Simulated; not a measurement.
# EuMg: parallel and opposed starts

Aim: find out whether EuMg carries moments, and which collinear order costs least.

Main program and level: unnamed code; PBEsol with U = 6 eV on Eu f; plane-wave spin-polarised DFT, collinear, default PAW files, self-consistent single point.

## Step 1: Starting point

The structure is orthorhombic, space group Pmma (No. 51). Conventional cell: a = 5.851 Å, b = 4.105 Å, c = 5.853 Å, α = 90.00°, β = 90.00°, γ = 90.00°. Eu has 8 Mg at 3.55 to 3.60 Å nearest. Mg has 8 Eu at 3.55 to 3.60 Å nearest. Farther neighbours are not listed.

## Step 2: Run 1 (ferro ++)

The first start has every moment pointing the same way.

The input, input.yaml:

```yaml
crystal:
  lattice:
    - [5.850505, 0.0, 0.0]
    - [0.0, 4.105278, 0.0]
    - [0.0, 0.0, 5.853265]
  atoms:
    - { symbol: Eu, position: [0.75, 0.0, 0.26791], spin: 7.0 }
    - { symbol: Eu, position: [0.25, 0.0, 0.73209], spin: 7.0 }
    - { symbol: Mg, position: [0.75, 0.5, 0.77389] }
    - { symbol: Mg, position: [0.25, 0.5, 0.22611] }
magnetization:
  spin_polarized: true
kpoints:
  mp_grid: { grid: [8, 10, 8] }
hamiltonian:
  xc: pbesol
  hubbard:
    sites: [{ species: Eu, l: f, u_eff: 6.0 }]
    projectors: ortho-atomic
scf:
  occupations: { method: fermi_dirac, width: 0.1 }
  lower_state_search: "off"
checkpoint:
  write: ground.run
  compress: false
  write_wavefunctions: false
  write_every: 100000
output:
  write_density: true
  write_potential: true
  elf: true
  volumetric_format: npy
```

Started as:

```console
> dft run input.yaml --threads 4 --pin off --max-ram 8192MiB --backend cpu --events-out ev --progress --plain --runs-dir out
```

Numbers of over 12 decimals in the logs are rounded to 6 here.

The log of the run:

```text
Engine: dft, aarch64-unknown-linux-gnu
Pseudopotentials: kind: paw
Pseudopotential: Eu, paw, valence charge 17, recommended cutoff 420 eV (normal), Eu.paw
Pseudopotential: Mg, paw, valence charge 10, recommended cutoff 420 eV (normal), Mg.paw
Functional definition: PBEsol
  exchange = pbesol_x
  correlation = pbesol_c
Crystal: 4 atoms, lattice volume = 140.583 Å³
Basis set: ecut = 420 eV, 2713 PW (Γ)
Bands: 41, of which v1, the nominal top of the filled ones, is band 27 counted from 1 (26 counted from 0)
Symmetry: 8 space group operations
Space group: Pmma (ITA 51), of the structure as read, at distance tolerance 5.2e-5 Å
Magnetic group: BNS 51.289 (UNI 387), of the structure as read, at distance tolerance 5.2e-5 Å
k-points: 150 of 640
Non-local potential: Eu, projectors of the file, l = 0: 3, l = 1: 2, l = 2: 2, l = 3: 3
Non-local potential: Mg, projectors of the file, l = 0: 3, l = 1: 2, l = 2: 1
PAW form: soft (Blöchl's): semilocal exchange-correlation on the pseudo side does not see the compensation charge
PAW frozen core: Eu, regenerated for the run's functional, and the local potential with it (the file was generated under x = pbe(κ = 0.804, μ = 0.219515), c = pbe(β = 0.066725))
PAW frozen core: Mg, regenerated for the run's functional, and the local potential with it (the file was generated under x = pbe(κ = 0.804, μ = 0.219515), c = pbe(β = 0.066725))
PAW one-centre angular grid: Eu, 590 points (default); XC on 64 Gauss nodes
PAW one-centre angular grid: Mg, 110 points (default); XC on 64 Gauss nodes
Initial density: superposition of atomic densities (chi_scale 0.1, normalization cell)
Starting moments: Σ|m| = 14 μB on 2 of 4 sites
Initial wavefunctions: pseudopotential atomic-orbital guess
Functional: x = pbesol(κ = 0.804, μ = 0.123457), c = pbesol(β = 0.046)
SCF iter   1: F=—  HF=-21149.906459 eV  |F-HF|=—  |Δ(HF+E_count)|=         —  Δρ=2.48e-1 (↑2.48e-1 ↓1.84e-1)  dr2=7.03e0  dr2_m=6.00e1  M=16.219 μB ∫|m|=16.219 μB  β_m=1.00  ethr=3.10e-3  ⟨swp⟩=6.2  Hψ=44976  notcnv=0
preconditioner: auto → Kerker (q_TF=auto, 2.326 Å⁻¹)  [metal: Δε(μ)=0.014 eV  Ē_g=6.557 eV  σ=0.100 eV  W_gap=0.03  n_scr=30 (ndim 8)  ℏωp=14.7 eV  f_vac=0.000  D(μ)=4.34/eV (n_scr^D=30)]
spin=Collinear: Kerker preconditioning applied to the charge; magnetization (m = ρ↑ − ρ↓) channel mixes plain (no charge-response kernel on spin).
SCF iter   2: F=—  HF=-21135.931592 eV  |F-HF|=—  |Δ(HF+E_count)|=    1.40e1  Δρ=4.54e-2 (↑4.54e-2 ↓1.74e-2)  dr2=1.83e0  dr2_m=1.17e0  M=15.707 μB ∫|m|=15.707 μB  β_m=1.00  ethr=3.10e-3  ⟨swp⟩=4.6  Hψ=31161  notcnv=0  defer=906
SCF iter   3: F=—  HF=-21141.601412 eV  |F-HF|=—  |Δ(HF+E_count)|=    5.67e0  Δρ=9.62e-3 (↑9.62e-3 ↓4.51e-3)  dr2=3.61e-1  dr2_m=2.11e-2  M=15.277 μB ∫|m|=15.277 μB  β_m=1.00  ethr=3.10e-3  ⟨swp⟩=5.1  Hψ=33805  notcnv=0  defer=846
SCF iter   4: F=—  HF=-21146.139798 eV  |F-HF|=—  |Δ(HF+E_count)|=    4.54e0  Δρ=8.27e-3 (↑8.27e-3 ↓2.28e-3)  dr2=5.38e-2  dr2_m=2.58e-2  M=14.986 μB ∫|m|=14.986 μB  β_m=0.30  ethr=6.68e-4  ⟨swp⟩=5.5  Hψ=30508  notcnv=0  defer=888
SCF iter   5: F=—  HF=-21149.987700 eV  |F-HF|=—  |Δ(HF+E_count)|=    3.85e0  Δρ=4.15e-3 (↑2.83e-3 ↓4.15e-3)  dr2=2.94e-3  dr2_m=1.34e-2  M=14.926 μB ∫|m|=14.926 μB  β_m=0.30  ethr=9.97e-5  ⟨swp⟩=2.3  Hψ=22248  notcnv=0  defer=885
SCF iter   6: F=—  HF=-21151.429964 eV  |F-HF|=—  |Δ(HF+E_count)|=    1.44e0  Δρ=4.28e-3 (↑4.28e-3 ↓4.13e-3)  dr2=1.35e-3  dr2_m=2.17e-2  M=14.874 μB ∫|m|=14.874 μB  β_m=0.30  ethr=5.45e-6  ⟨swp⟩=3.2  Hψ=25110  notcnv=0  defer=887
SCF iter   7: F=—  HF=-21152.165260 eV  |F-HF|=—  |Δ(HF+E_count)|=   7.35e-1  Δρ=4.26e-3 (↑4.26e-3 ↓3.56e-3)  dr2=1.20e-3  dr2_m=1.96e-2  M=14.836 μB ∫|m|=14.836 μB  β_m=0.30  ethr=2.50e-6  ⟨swp⟩=3.4  Hψ=28132  notcnv=0  defer=887
SCF iter   8: F=—  HF=-21152.464094 eV  |F-HF|=—  |Δ(HF+E_count)|=   2.99e-1  Δρ=3.29e-3 (↑1.93e-3 ↓3.29e-3)  dr2=4.24e-3  dr2_m=7.95e-3  M=14.818 μB ∫|m|=14.818 μB  β_m=0.30  ethr=2.21e-6  ⟨swp⟩=3.5  Hψ=23945  notcnv=0  defer=889
SCF iter   9: F=—  HF=-21152.603324 eV  |F-HF|=—  |Δ(HF+E_count)|=   1.39e-1  Δρ=2.55e-3 (↑2.19e-3 ↓2.55e-3)  dr2=2.42e-4  dr2_m=7.21e-3  M=14.792 μB ∫|m|=14.792 μB  β_m=0.30  ethr=2.21e-6  ⟨swp⟩=2.4  Hψ=20661  notcnv=0  defer=890
Mixer restart at iter 9: flushing history
spin-set hold released at iteration 9 (site moments contracting): the magnetisation degrees of freedom join the quasi-Newton model from the next iteration; the mixer history was flushed
SCF iter  10: F=—  HF=-21152.673610 eV  |F-HF|=—  |Δ(HF+E_count)|=   7.03e-2  Δρ=2.06e-3 (↑1.77e-3 ↓2.06e-3)  dr2=1.60e-4  dr2_m=4.71e-3  M=14.774 μB ∫|m|=14.774 μB  β_m=0.64  ethr=4.48e-7  ⟨swp⟩=2.1  Hψ=19056  notcnv=0  defer=890
SCF iter  11: F=—  HF=-21152.746028 eV  |F-HF|=—  |Δ(HF+E_count)|=   7.24e-2  Δρ=5.22e-4 (↑5.22e-4 ↓3.94e-4)  dr2=2.06e-5  dr2_m=2.69e-4  M=14.716 μB ∫|m|=14.716 μB  β_m=0.82  ethr=2.96e-7  ⟨swp⟩=3.2  Hψ=26812  notcnv=0  defer=890
SCF iter  12: F=—  HF=-21152.746302 eV  |F-HF|=—  |Δ(HF+E_count)|=   2.74e-4  Δρ=1.14e-4 (↑1.14e-4 ↓1.10e-4)  dr2=2.74e-5  dr2_m=8.53e-6  M=14.700 μB ∫|m|=14.700 μB  β_m=0.77  ethr=3.81e-8  ⟨swp⟩=2.3  Hψ=18614  notcnv=0  defer=892
SCF iter  13: F=—  HF=-21152.746327 eV  |F-HF|=—  |Δ(HF+E_count)|=   2.44e-5  Δρ=1.19e-4 (↑1.19e-4 ↓4.85e-5)  dr2=1.27e-5  dr2_m=7.26e-6  M=14.693 μB ∫|m|=14.693 μB  β_m=0.67  ethr=3.81e-8  ⟨swp⟩=2.1  Hψ=17922  notcnv=0  defer=893
SCF iter  14: F=—  HF=-21152.746333 eV  |F-HF|=—  |Δ(HF+E_count)|=   6.51e-6  Δρ=4.96e-5 (↑4.96e-5 ↓3.03e-5)  dr2=2.23e-6  dr2_m=1.71e-6  M=14.689 μB ∫|m|=14.689 μB  β_m=0.83  ethr=2.35e-8  ⟨swp⟩=2.3  Hψ=16090  notcnv=0  defer=893
SCF iter  15: F=—  HF=-21152.746340 eV  |F-HF|=—  |Δ(HF+E_count)|=   6.93e-6  Δρ=1.27e-5 (↑1.27e-5 ↓7.40e-6)  dr2=1.73e-7  dr2_m=1.04e-7  M=14.683 μB ∫|m|=14.683 μB  β_m=0.91  ethr=4.14e-9  ⟨swp⟩=2.2  Hψ=16186  notcnv=0  defer=892
SCF iter  16: F=-21152.746341 eV  HF=-21152.746341 eV  |F-HF|=6.36e-9  |Δ(HF+E_count)|=   3.94e-7  Δρ=1.89e-6 (↑1.89e-6 ↓8.88e-7)  dr2=8.74e-9  dr2_m=1.41e-9  M=14.682 μB ∫|m|=14.682 μB  ethr=1.85e-10  ⟨swp⟩=14.6  Hψ=69961  notcnv=0
SCF 1 converged in 16 iterations: F = -21152.746341 eV  dr2 = 8.74e-9
  greatest PAW one-centre occupation: 1.001 electrons in one spin orbital (limit 2), on the Eu atom at site 1 (counted from 0), in its partial waves of l = 0
SCF converged after 16 iterations
Magnetization: 14.6818 μB (34.3409 up, 19.6591 down)
Absolute magnetization: 14.6830 μB (∫|ρ↑−ρ↓|, with the PAW one-centre terms)
Spin contamination: 0.0277 ħ² per cell (⟨S²⟩ above its minimum at these occupations)
Per-site moments (μB) at R_I (Å): [(7.033987, 1.462768), (7.033987, 1.462768), (0.052677, 1.462768), (0.052677, 1.462768)]
Free energy (F): -21152.746341 eV
Harris-Foulkes:  -21152.746341 eV  (|F-HF|=6.36e-9)
Internal energy: -21152.627216 eV  (E = F + TS)
E sigma→0 (E₀):  -21152.686779 eV
Entropy (-TS):   -0.119124 eV (-29.781 meV/atom)
Fermi energy:    6.875455 eV
--- Per-component energies (eV) ---
  E_band       = -866.908947
  E_kinetic    = 842.449414
  E_local      = -7774.773190  (includes V_loc(G=0)·N_el)
  E_nonlocal   = 1165.666359
  E_hartree    = 2963.518018
  E_xc         = -401.001650
  E_vxc        = -468.391542  (∫ρ·V_xc dr)
  E_hubbard    = 0.221264  (on-site DFT+U / exact-exchange correction)
  E_vhub       = -41.355254  (the Hubbard potential's part of the band-sum identity)
  E_paw        = -13148.484698  (= ΣΔE_a)
  E_vpaw       = -517.543343  (= ΣTr[D̂ρ^β])
  E_aug_tail   = -0.000007  (compensation charges beyond the density's cutoff)
  E_ewald      = -4801.514113
  E_core_change = 1.291387  (= ΣΔE_core)
  E_smearing   = -0.119124  (= −TS)
  E_closure    = 0.000000  (closes the sum)
  Σ components = -21152.746341   (vs F -21152.746341, Δ=0.00e0)
--- Band table (eV; the first three rows and the last of 300) ---
  k-point 0 ↑: bands = [... 23 lower, 4.5862, 4.5867, 4.5891, 4.5921, 4.5923, 4.5974, 4.6417, 4.6580, ... 10 higher]
  k-point 1 ↑: bands = [... 23 lower, 4.5864, 4.5884, 4.5887, 4.5926, 4.6008, 4.6067, 4.6402, 4.6549, ... 10 higher]
  k-point 2 ↑: bands = [... 23 lower, 4.5853, 4.5922, 4.5934, 4.5946, 4.6020, 4.6083, 4.6358, 4.6463, ... 10 higher]
  k-point 149 ↓: bands = [... 23 lower, 7.5028, 10.1675, 10.1675, 10.1797, 10.1797, 12.7265, 12.7265, 13.2337, ... 10 higher]
Occupation matrices written to <dir>
```

It took 67 s on 4 threads of Arm Neoverse V1, shared host; peak memory 1.5 GiB; 4 min of CPU time.

In the SCF lines HF is the Harris–Foulkes energy and dr2 the Hartree energy of the density residual, in eV; the loop may stop once dr2 is under the threshold and the program's other checks hold. Hψ counts applications of the Hamiltonian.

Site moment by atom:

```tsv
atom	site moment (μB)
Eu1	7.03
Eu2	7.03
Mg3	0.05
Mg4	0.05
```

The run ends ferromagnetic, with moments up to 7.03 μB.

Spin density in the bc plane at fractional x = 0.250, with atoms of Eu and Mg within 0.2 Å of it.

Ten even steps from '0' (0 e/Å³) to '9' (14 e/Å³), each cell a mean:
```
00000000000000
00000000000000
00000000000000
42000000000013
95000000000027
74000000000015
21000000000001
00000000000000
00000000000000
00000000000000
00000000000000
00000000000000
00000000000000
00000000000000
00000000000000
00000000000000
00000000000000
00000000000000
00000000000000
```
Columns run along b (4.1 Å), rows up along c (5.9 Å). Atoms in or near the plane, at fractional coordinates: Eu at (0.00, 0.73), Mg at (0.50, 0.23).

Valence density in the bc plane at fractional x = 0.250, with atoms of Eu and Mg within 0.2 Å of it. It is the smooth field of the valence electrons, not physical close to the nuclei.

Ten steps, logarithmic in the rise over the least value, from '_' (0 e/Å³) to '@' (25 e/Å³), each cell a mean:
```
..__________________________
::::..__________________..::
++==--..______________::==++
##**==--____________..--++##
%%##++--..__________::==**%%
%%##++--..__________..--**##
****==::____________..--++**
==--::..______________..::--
......__________________....
____________________________
____________________________
____________________________
__________..==++--..________
________..==%%%%##--________
________..++@@@@%%==________
__________--##%%**--________
__________..----::__________
____________________________
____________________________
```
Columns run along b (4.1 Å), rows up along c (5.9 Å). Atoms in or near the plane, at fractional coordinates: Eu at (0.00, 0.73), Mg at (0.50, 0.23).

ELF in the bc plane at fractional x = 0.250, with atoms of Eu and Mg within 0.2 Å of it. It is the smooth field of the valence electrons, not physical close to the nuclei.

Values, 19 rows by 14 columns, each cell a mean:
```
0.19 0.16 0.11 0.11 0.21 0.36 0.50 0.53 0.46 0.32 0.16 0.11 0.13 0.17
0.55 0.49 0.30 0.15 0.11 0.19 0.36 0.40 0.30 0.16 0.11 0.18 0.38 0.51
0.77 0.76 0.63 0.37 0.11 0.09 0.19 0.24 0.15 0.09 0.18 0.45 0.70 0.76
0.54 0.70 0.76 0.57 0.19 0.08 0.11 0.15 0.09 0.08 0.32 0.64 0.77 0.65
0.08 0.45 0.78 0.66 0.24 0.08 0.08 0.11 0.07 0.09 0.41 0.71 0.72 0.31
0.25 0.56 0.77 0.63 0.22 0.07 0.09 0.12 0.07 0.09 0.38 0.69 0.75 0.46
0.71 0.76 0.72 0.50 0.15 0.08 0.14 0.18 0.10 0.08 0.27 0.58 0.76 0.75
0.71 0.67 0.48 0.25 0.10 0.13 0.26 0.32 0.21 0.11 0.13 0.30 0.58 0.68
0.37 0.32 0.19 0.12 0.14 0.26 0.44 0.48 0.38 0.23 0.12 0.13 0.24 0.34
0.11 0.10 0.11 0.17 0.32 0.46 0.55 0.57 0.53 0.43 0.25 0.15 0.10 0.10
0.17 0.20 0.29 0.39 0.47 0.41 0.32 0.29 0.35 0.44 0.45 0.37 0.24 0.19
0.40 0.43 0.51 0.52 0.31 0.13 0.08 0.08 0.08 0.16 0.42 0.53 0.48 0.42
0.58 0.60 0.60 0.41 0.09 0.13 0.31 0.35 0.25 0.10 0.18 0.48 0.62 0.59
0.63 0.65 0.59 0.27 0.09 0.31 0.39 0.35 0.40 0.24 0.09 0.38 0.64 0.64
0.63 0.65 0.56 0.22 0.11 0.37 0.32 0.24 0.39 0.31 0.08 0.32 0.64 0.65
0.59 0.61 0.57 0.28 0.08 0.28 0.40 0.37 0.39 0.21 0.10 0.38 0.61 0.61
0.48 0.52 0.55 0.41 0.11 0.10 0.24 0.28 0.18 0.08 0.21 0.47 0.54 0.50
0.26 0.29 0.39 0.44 0.33 0.18 0.10 0.09 0.12 0.21 0.40 0.44 0.35 0.28
0.10 0.12 0.18 0.27 0.41 0.43 0.38 0.36 0.40 0.43 0.36 0.25 0.14 0.11
```
Columns run along b (4.1 Å), rows up along c (5.9 Å). Atoms in or near the plane, at fractional coordinates: Eu at (0.00, 0.73), Mg at (0.50, 0.23).

## Step 3: Order 2, typed as antiferro +−

Opposed moments come next; the k mesh has the same density, so that energies compare.

input.yaml, the sections that differ from step 2:

```yaml
crystal:
  lattice:
    - [5.850505, 0.0, 0.0]
    - [0.0, 4.105278, 0.0]
    - [0.0, 0.0, 5.853265]
  atoms:
    - { symbol: Eu, position: [0.75, 0.0, 0.26791], spin: 7.0 }
    - { symbol: Eu, position: [0.25, 0.0, 0.73209], spin: -7.0 }
    - { symbol: Mg, position: [0.75, 0.5, 0.77389] }
    - { symbol: Mg, position: [0.25, 0.5, 0.22611] }
# magnetization, kpoints, hamiltonian, scf, checkpoint: as in step 2
# output: removed
```

The log of the run:

```text
[...]
Crystal: 4 atoms, lattice volume = 140.583 Å³
Basis set: ecut = 420 eV, 2713 PW (Γ)
Bands: 41, of which v1, the nominal top of the filled ones, is band 27 counted from 1 (26 counted from 0)
Symmetry: 4 space group operations
[...]
k-points: 150 of 640 (time reversal used)
[...]
Starting moments: Σ|m| = 14 μB on 2 of 4 sites
Starting magnetic order: antiferromagnet; an inversion exchanges its spin sublattices: spin-degenerate at every k-point
[...]
SCF iter   1: F=—  HF=-21149.930236 eV  |F-HF|=—  |Δ(HF+E_count)|=         —  Δρ=2.19e-1 (↑2.19e-1 ↓2.19e-1)  dr2=6.82e0  dr2_m=6.00e1  M=-0.000 μB ∫|m|=15.511 μB  β_m=1.00  ethr=3.10e-3  ⟨swp⟩=6.1  Hψ=47547  notcnv=0  defer=5
[...]
SCF iter  14: F=-21152.772398 eV  HF=-21152.772398 eV  |F-HF|=1.04e-7  |Δ(HF+E_count)|=   1.97e-6  Δρ=4.81e-6 (↑4.81e-6 ↓4.81e-6)  dr2=3.59e-8  dr2_m=2.50e-8  M=0.000 μB ∫|m|=14.762 μB  ethr=1.85e-10  ⟨swp⟩=21.2  Hψ=78085  notcnv=0
SCF 1 converged in 14 iterations: F = -21152.772398 eV  dr2 = 3.59e-8
[...]
SCF converged after 14 iterations
Magnetization: 0.0000 μB (27.0000 up, 27.0000 down)
Absolute magnetization: 14.7626 μB (∫|ρ↑−ρ↓|, with the PAW one-centre terms)
[...]
Per-site moments (μB) at R_I (Å): [(7.056227, 1.462768), (-7.056227, 1.462768), (0.00159436, 1.462768), (-0.00159435, 1.462768)]
Free energy (F): -21152.772398 eV
[...]
Internal energy: -21152.667836 eV  (E = F + TS)
E sigma→0 (E₀):  -21152.720117 eV
Entropy (-TS):   -0.104562 eV (-26.141 meV/atom)
Fermi energy:    6.851851 eV
[...]
Occupation matrices written to <dir>
```

Elapsed: 87 s, on 4 threads; peak memory 1.6 GiB; 5.8 min of CPU time.

Site moment by atom:

```tsv
atom	site moment (μB)
Eu1	7.06
Eu2	-7.06
Mg3	0.00
Mg4	0.00
```

The run ends antiferromagnetic, with moments up to 7.06 μB, 6.51 meV an atom below the first run in free energy.

## Step 4: Order 3, typed as antiferro q=(1/2,0,0) +−+−

Wavevectors q are in fractions of the reciprocal vectors of the first cell as typed.

This order needs a doubled cell of 8 atoms.

input.yaml, the sections that differ from step 3:

```yaml
crystal:
  lattice:
    - [11.70101, 0.0, 0.0]
    - [0.0, 4.105278, 0.0]
    - [0.0, 0.0, 5.853265]
  atoms:
    - { symbol: Eu, position: [0.375, 0.0, 0.26791], spin: 7.0 }
    - { symbol: Eu, position: [0.875, 0.0, 0.26791], spin: -7.0 }
    - { symbol: Eu, position: [0.125, 0.0, 0.73209], spin: 7.0 }
    - { symbol: Eu, position: [0.625, 0.0, 0.73209], spin: -7.0 }
    - { symbol: Mg, position: [0.375, 0.5, 0.77389] }
    - { symbol: Mg, position: [0.875, 0.5, 0.77389] }
    - { symbol: Mg, position: [0.125, 0.5, 0.22611] }
    - { symbol: Mg, position: [0.625, 0.5, 0.22611] }
kpoints:
  mp_grid: { grid: [4, 10, 8] }
# magnetization, hamiltonian, scf, checkpoint: as in step 3
```

The log of the run:

```text
[...]
Crystal: 8 atoms, lattice volume = 281.167 Å³
Basis set: ecut = 420 eV, 5457 PW (Γ)
Bands: 82, of which v1, the nominal top of the filled ones, is band 54 counted from 1 (53 counted from 0)
Symmetry: 4 space group operations
[...]
k-points: 108 of 320
[...]
Starting moments: Σ|m| = 28 μB on 4 of 8 sites
[...]
Per-site moments (μB) at R_I (Å): [(7.033488, 1.462768), (-7.033488, 1.462768), (7.033488, 1.462768), (-7.033488, 1.462768), (0.026255, 1.462768), (-0.026255, 1.462768), (0.026255, 1.462768), (-0.026255, 1.462768)]
Free energy (F): -42305.499294 eV
[...]
Internal energy: -42305.278782 eV  (E = F + TS)
E sigma→0 (E₀):  -42305.389038 eV
Entropy (-TS):   -0.220513 eV (-27.564 meV/atom)
Fermi energy:    6.874347 eV
[...]
Occupation matrices written to <dir>
[key lines of the parts left out:]
SCF converged after 14 iterations
Magnetization: 0.0000 μB (54.0000 up, 54.0000 down)
```

The job ended after 1.7 min (4 threads; peak memory 3.6 GiB; 6.7 min of CPU time).

Site moment by atom:

```tsv
atom	site moment (μB)
Eu1	7.03
Eu2	-7.03
Eu3	7.03
Eu4	-7.03
Mg5	0.03
Mg6	-0.03
Mg7	0.03
Mg8	-0.03
```

The run ends antiferromagnetic, with moments up to 7.03 μB, 0.827 meV an atom below the first run in free energy.

(Continued in part 2 of 2.)

[Logs and program files are shortened in this print: banners, set-up blocks, solver, clock and traceback lines can be left out without a mark of their own.]

[Logs are printed without paths, hosts, clocks, repeated set-up lines and the standing remarks that a program may print on its own settings, such as how far it seeks lower states.]

[Hosts, paths, dates, database ids (printed as entryN), source tags and the programs' standing remarks are cut or masked in the printed files.]

[Where a cell is said to come from a database of computed structures, the database is the Materials Project.]
